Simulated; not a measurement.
# What goes wrong in a band-gap calculation: MgF2 (Sellaite), part 2 of 2

Aim: a reference run on MgF2 (Sellaite), then inputs with one mistake each.

DFT, PBE, plane waves, PAW.

So far. Step 2 (The sound run: PBE bands): The gap is direct, at Γ. The pressure of 5 GPa says that this functional would expand the cell; it is kept.

## Step 5: Faulty input 3

File input.yaml:

```yaml
crystal:
  lattice:
    - [4.625, 0.0, 0.0]
    - [0.0, 4.625, 0.0]
    - [0.0, 0.0, 3.052]
  atoms:
    - { symbol: Mg, position: [0.0, 0.0, 0.0] }
    - { symbol: Mg, position: [0.5, 0.5, 0.5] }
    - { symbol: F, position: [0.303, 0.303, 0.0] }
    - { symbol: F, position: [0.197, 0.803, 0.5] }
    - { symbol: F, position: [0.697, 0.697, 0.0] }
    - { symbol: F, position: [0.803, 0.197, 0.5] }
kpoints:
  mp_grid: { grid: [6, 6, 8] }
  band_path:
    path:
      - [0.0, 0.0, 0.0]
      - [0.0, 0.5, 0.0]
      - [0.5, 0.5, 0.0]
      - [0.0, 0.0, 0.5]
      - [0.0, 0.5, 0.5]
      - [0.5, 0.5, 0.5]
    npoints: 1
hamiltonian:
  xc: pbe
scf:
  occupations: { method: fermi_dirac, width: 0.05 }
  n_extra_bands: 6
  max_iter: 60
output:
  eigenvalues: true
  forces: true
  stress: true
total_charge: 2
```

The run is started by

```
dft run input.yaml --threads 8 --pin off --max-ram 55296MiB --backend cuda --events-out ev --progress --plain --runs-dir out --devices 1 --max-vram 24GiB  # rebuilt from the run's record
```

Numbers of over 12 decimals in the logs are rounded to 6 here.

What it wrote:

```text
[...]
GPUs: using 1 of 1 available (devices: 1).
[...]
GPU FFT provider: cuFFT
GPU libraries: cuBLAS 13.8.2, cuFFT 12.4.0, cuSOLVER 12.3.4
Crystal: 6 atoms, lattice volume = 65.284 Å³
Basis set: ecut = 420 eV, 1259 PW (Γ), exchange–correlation on 64×64×48 points (8 copies of the dense FFT grid, shifted against one another)
Bands: 29, of which v1, the nominal top of the filled ones, is band 23 counted from 1 (22 counted from 0)
Symmetry: 16 space group operations
[...]
k-points: 50 of 288
[...]
GPU buffer pool allocated for 24576 grid points (all kernels)
[...]
SCF iter   1: F=—  HF=-7095.919768 eV  |F-HF|=—  |Δ(HF+E_count)|=         —  Δρ=1.28e-1  dr2=5.06e0  ethr=1.77e-3  ⟨swp⟩=6.1  Hψ=6214  notcnv=0  defer=26
[...]
SCF iter   8: F=-7093.794322 eV  HF=-7093.794322 eV  |F-HF|=3.32e-8  |Δ(HF+E_count)|=   1.47e-6  Δρ=2.34e-5  dr2=9.15e-8  ethr=2.17e-10  ⟨swp⟩=9.8  Hψ=7367  notcnv=0
SCF 1 converged in 8 iterations: F = -7093.794322 eV  dr2 = 9.15e-8
[...]
NSCF: frozen V_eff on 6 k-points
SCF converged after 8 iterations
Free energy (F): -7093.794322 eV
[...]
Internal energy: -7093.682500 eV  (E = F + TS)
E sigma→0 (E₀):  -7093.738411 eV
Entropy (-TS):   -0.111822 eV (-18.637 meV/atom)
Fermi energy:    0.506538 eV
[...]
--- Forces (eV/Å), atoms counted from 1 ---
  atom   1  Mg     0.00000000     0.00000000     0.00000000
  atom   2  Mg     0.00000000     0.00000000     0.00000000
  atom   3  F     -0.18514653    -0.18514653     0.00000000
  atom   4  F      0.18514653    -0.18514653     0.00000000
  atom   5  F      0.18514653     0.18514653     0.00000000
  atom   6  F     -0.18514653     0.18514653     0.00000000
  max |Σ_I F_I| component: 8.33e-17 eV/Å
--- Stress (GPa, compression-positive) ---
       20.099074       0.000000       0.000000
        0.000000      20.099074       0.000000
        0.000000       0.000000      27.531851
  P = ⅓ Tr σ = 22.5767 GPa (225.767 kbar)
--- Band table (eV; the first three rows and the last of 50) ---
  k-point 0: bands = [... 19 lower, 0.0697, 0.4984, 0.6656, 0.6656, 0.8488, 9.9782, 15.2504, 15.2504, ... 2 higher]
  k-point 1: bands = [... 19 lower, -0.0342, 0.2749, 0.6202, 0.6202, 0.7888, 10.3838, 15.5582, 15.5582, ... 2 higher]
  k-point 2: bands = [... 19 lower, -0.2442, -0.2249, 0.4905, 0.4905, 0.6091, 11.4479, 16.3442, 16.3442, ... 2 higher]
  k-point 49: bands = [... 19 lower, -0.1067, 0.3398, 0.3398, 0.5548, 0.5548, 16.1635, 16.1635, 16.3724, ... 2 higher]
```

Wall time 1.7 s (1 × NVIDIA H100 80GB HBM3 with 8 threads of AMD EPYC 7R13 (Zen 3), shared host); peak memory 0.99 GiB; 2.7 s of CPU time.

It printed:

```
Fermi energy     : 0.5065 eV
pressure         : 22.58 GPa
gap              : -0.4991 eV
least direct gap : 0 eV
```

**Question.** What is wrong here?

The run ended normally, though the input holds a fault or crude settings.

The fault: a charged cell. The added or removed charge fills or empties states, and the cell is no longer the neutral crystal; it is another system. The gap by band count reads -0.50 eV (the bands overlap) against 7.13 eV.

## Step 6: Faulty input 4

input.yaml, the sections that differ from step 5:

```yaml
kpoints:
  mp_grid: { grid: [3, 3, 3] }
scf:
  occupations: { method: fermi_dirac, width: 0.02 }
  n_extra_bands: 6
# crystal, hamiltonian, output: as in step 5
# total_charge: removed
```

What it wrote:

```text
[...]
GPUs: using 1 of 1 available (devices: 1).
[...]
GPU FFT provider: cuFFT
GPU libraries: cuBLAS 13.8.2, cuFFT 12.4.0, cuSOLVER 12.3.4
Crystal: 6 atoms, lattice volume = 65.284 Å³
Basis set: ecut = 420 eV, 1259 PW (Γ), exchange–correlation on 64×64×48 points (8 copies of the dense FFT grid, shifted against one another)
Bands: 30, of which v1, the nominal top of the filled ones, is band 24 counted from 1 (23 counted from 0)
Symmetry: 16 space group operations
[...]
k-points: 6 of 27
[...]
GPU buffer pool allocated for 24576 grid points (all kernels)
[...]
SCF iter   1: F=—  HF=-7091.063957 eV  |F-HF|=—  |Δ(HF+E_count)|=         —  Δρ=7.24e-4  dr2=2.06e-4  ethr=1.77e-3  ⟨swp⟩=6.0  Hψ=815  notcnv=0
[...]
SCF iter   6: F=-7091.064425 eV  HF=-7091.064425 eV  |F-HF|=1.32e-9  |Δ(HF+E_count)|=   4.31e-7  Δρ=6.27e-6  dr2=1.24e-8  ethr=2.08e-10  ⟨swp⟩=7.2  Hψ=740  notcnv=0
SCF 1 converged in 6 iterations: F = -7091.064425 eV  dr2 = 1.24e-8
[...]
SCF converged after 6 iterations
Free energy (F): -7091.064425 eV
[...]
Internal energy: -7091.064425 eV  (E = F + TS)
E sigma→0 (E₀):  -7091.064425 eV
Fermi energy:    6.008252 eV
[...]
--- Forces (eV/Å), atoms counted from 1 ---
  atom   1  Mg    -0.00000000    -0.00000000     0.00000000
  atom   2  Mg    -0.00000000     0.00000000     0.00000000
  atom   3  F     -0.01587053    -0.01587053     0.00000000
  atom   4  F      0.01587053    -0.01587053     0.00000000
  atom   5  F      0.01587053     0.01587053     0.00000000
  atom   6  F     -0.01587053     0.01587053     0.00000000
  max |Σ_I F_I| component: 3.47e-18 eV/Å
--- Stress (GPa, compression-positive) ---
        4.420335       0.000000       0.000000
        0.000000       4.420335       0.000000
        0.000000       0.000000       4.884917
  P = ⅓ Tr σ = 4.5752 GPa (45.752 kbar)
--- Band table (eV; the first three rows and the last of 6) ---
  k-point 0: bands = [... 20 lower, 1.7194, 2.1222, 2.1222, 2.4415, 9.5750, 14.7319, 14.7319, 16.2121, ... 2 higher]
  k-point 1: bands = [... 20 lower, 0.8531, 1.7888, 1.7888, 1.9057, 12.1970, 16.0866, 16.6431, 16.6431, ... 2 higher]
  k-point 2: bands = [... 20 lower, 1.3456, 1.5942, 2.0580, 2.2037, 10.8137, 13.1872, 15.3927, 16.3325, ... 2 higher]
  k-point 5: bands = [... 20 lower, 1.4834, 1.7942, 1.8243, 1.9980, 13.6220, 15.3641, 15.5220, 16.7706, ... 2 higher]
```

The job ended after 1.2 s (1 × NVIDIA H100 80GB HBM3 with 8 threads; peak memory 0.95 GiB).

It printed:

| Quantity | Value |
| --- | --- |
| Fermi energy | 6.008 eV |
| pressure | 4.575 GPa |
| gap | 7.133 eV |
| least direct gap | 7.133 eV |

**Question.** What is wrong here?

The run ended normally, though the input holds a fault or crude settings.

The fault: gap read off a coarse mesh, no band path. The gap is then the least over a few points, which may miss the edges; the density is rough too. The gap by band count reads 7.13 eV against 7.13 eV.

## Step 7: Summary of results

```
sound run                                : gap 7.13 eV
gap read at the zone centre alone        : converged, gap 6.86 eV
cutoff far too low                       : not converged
a charged cell                           : converged, gap -0.50 eV
gap read off a coarse mesh, no band path : converged, gap 7.13 eV
```

In words: 3 of the 4 faulty inputs ran to the end and printed a gap: a normal exit is no proof of a sound input, and warnings, forces and pressure in the log are worth a look. One did no harm to the gap here: gap read off a coarse mesh, no band path.

[Paths, hosts, dates, memory and timing lines, banners, echoed tables and standing remarks are left out of the program output.]

[Logs are printed without paths, hosts, clocks, repeated set-up lines and the standing remarks that a program may print on its own settings, such as how far it seeks lower states.]

[Runs of the session that timed out or met a known fault of the program may be left out.]

[Cells called generated may have been cut or substituted from an entry of the Crystallography Open Database or the Materials Project.]

[Hosts, paths, dates, database ids (printed as entryN), source tags and the programs' standing remarks are cut or masked in the printed files.]
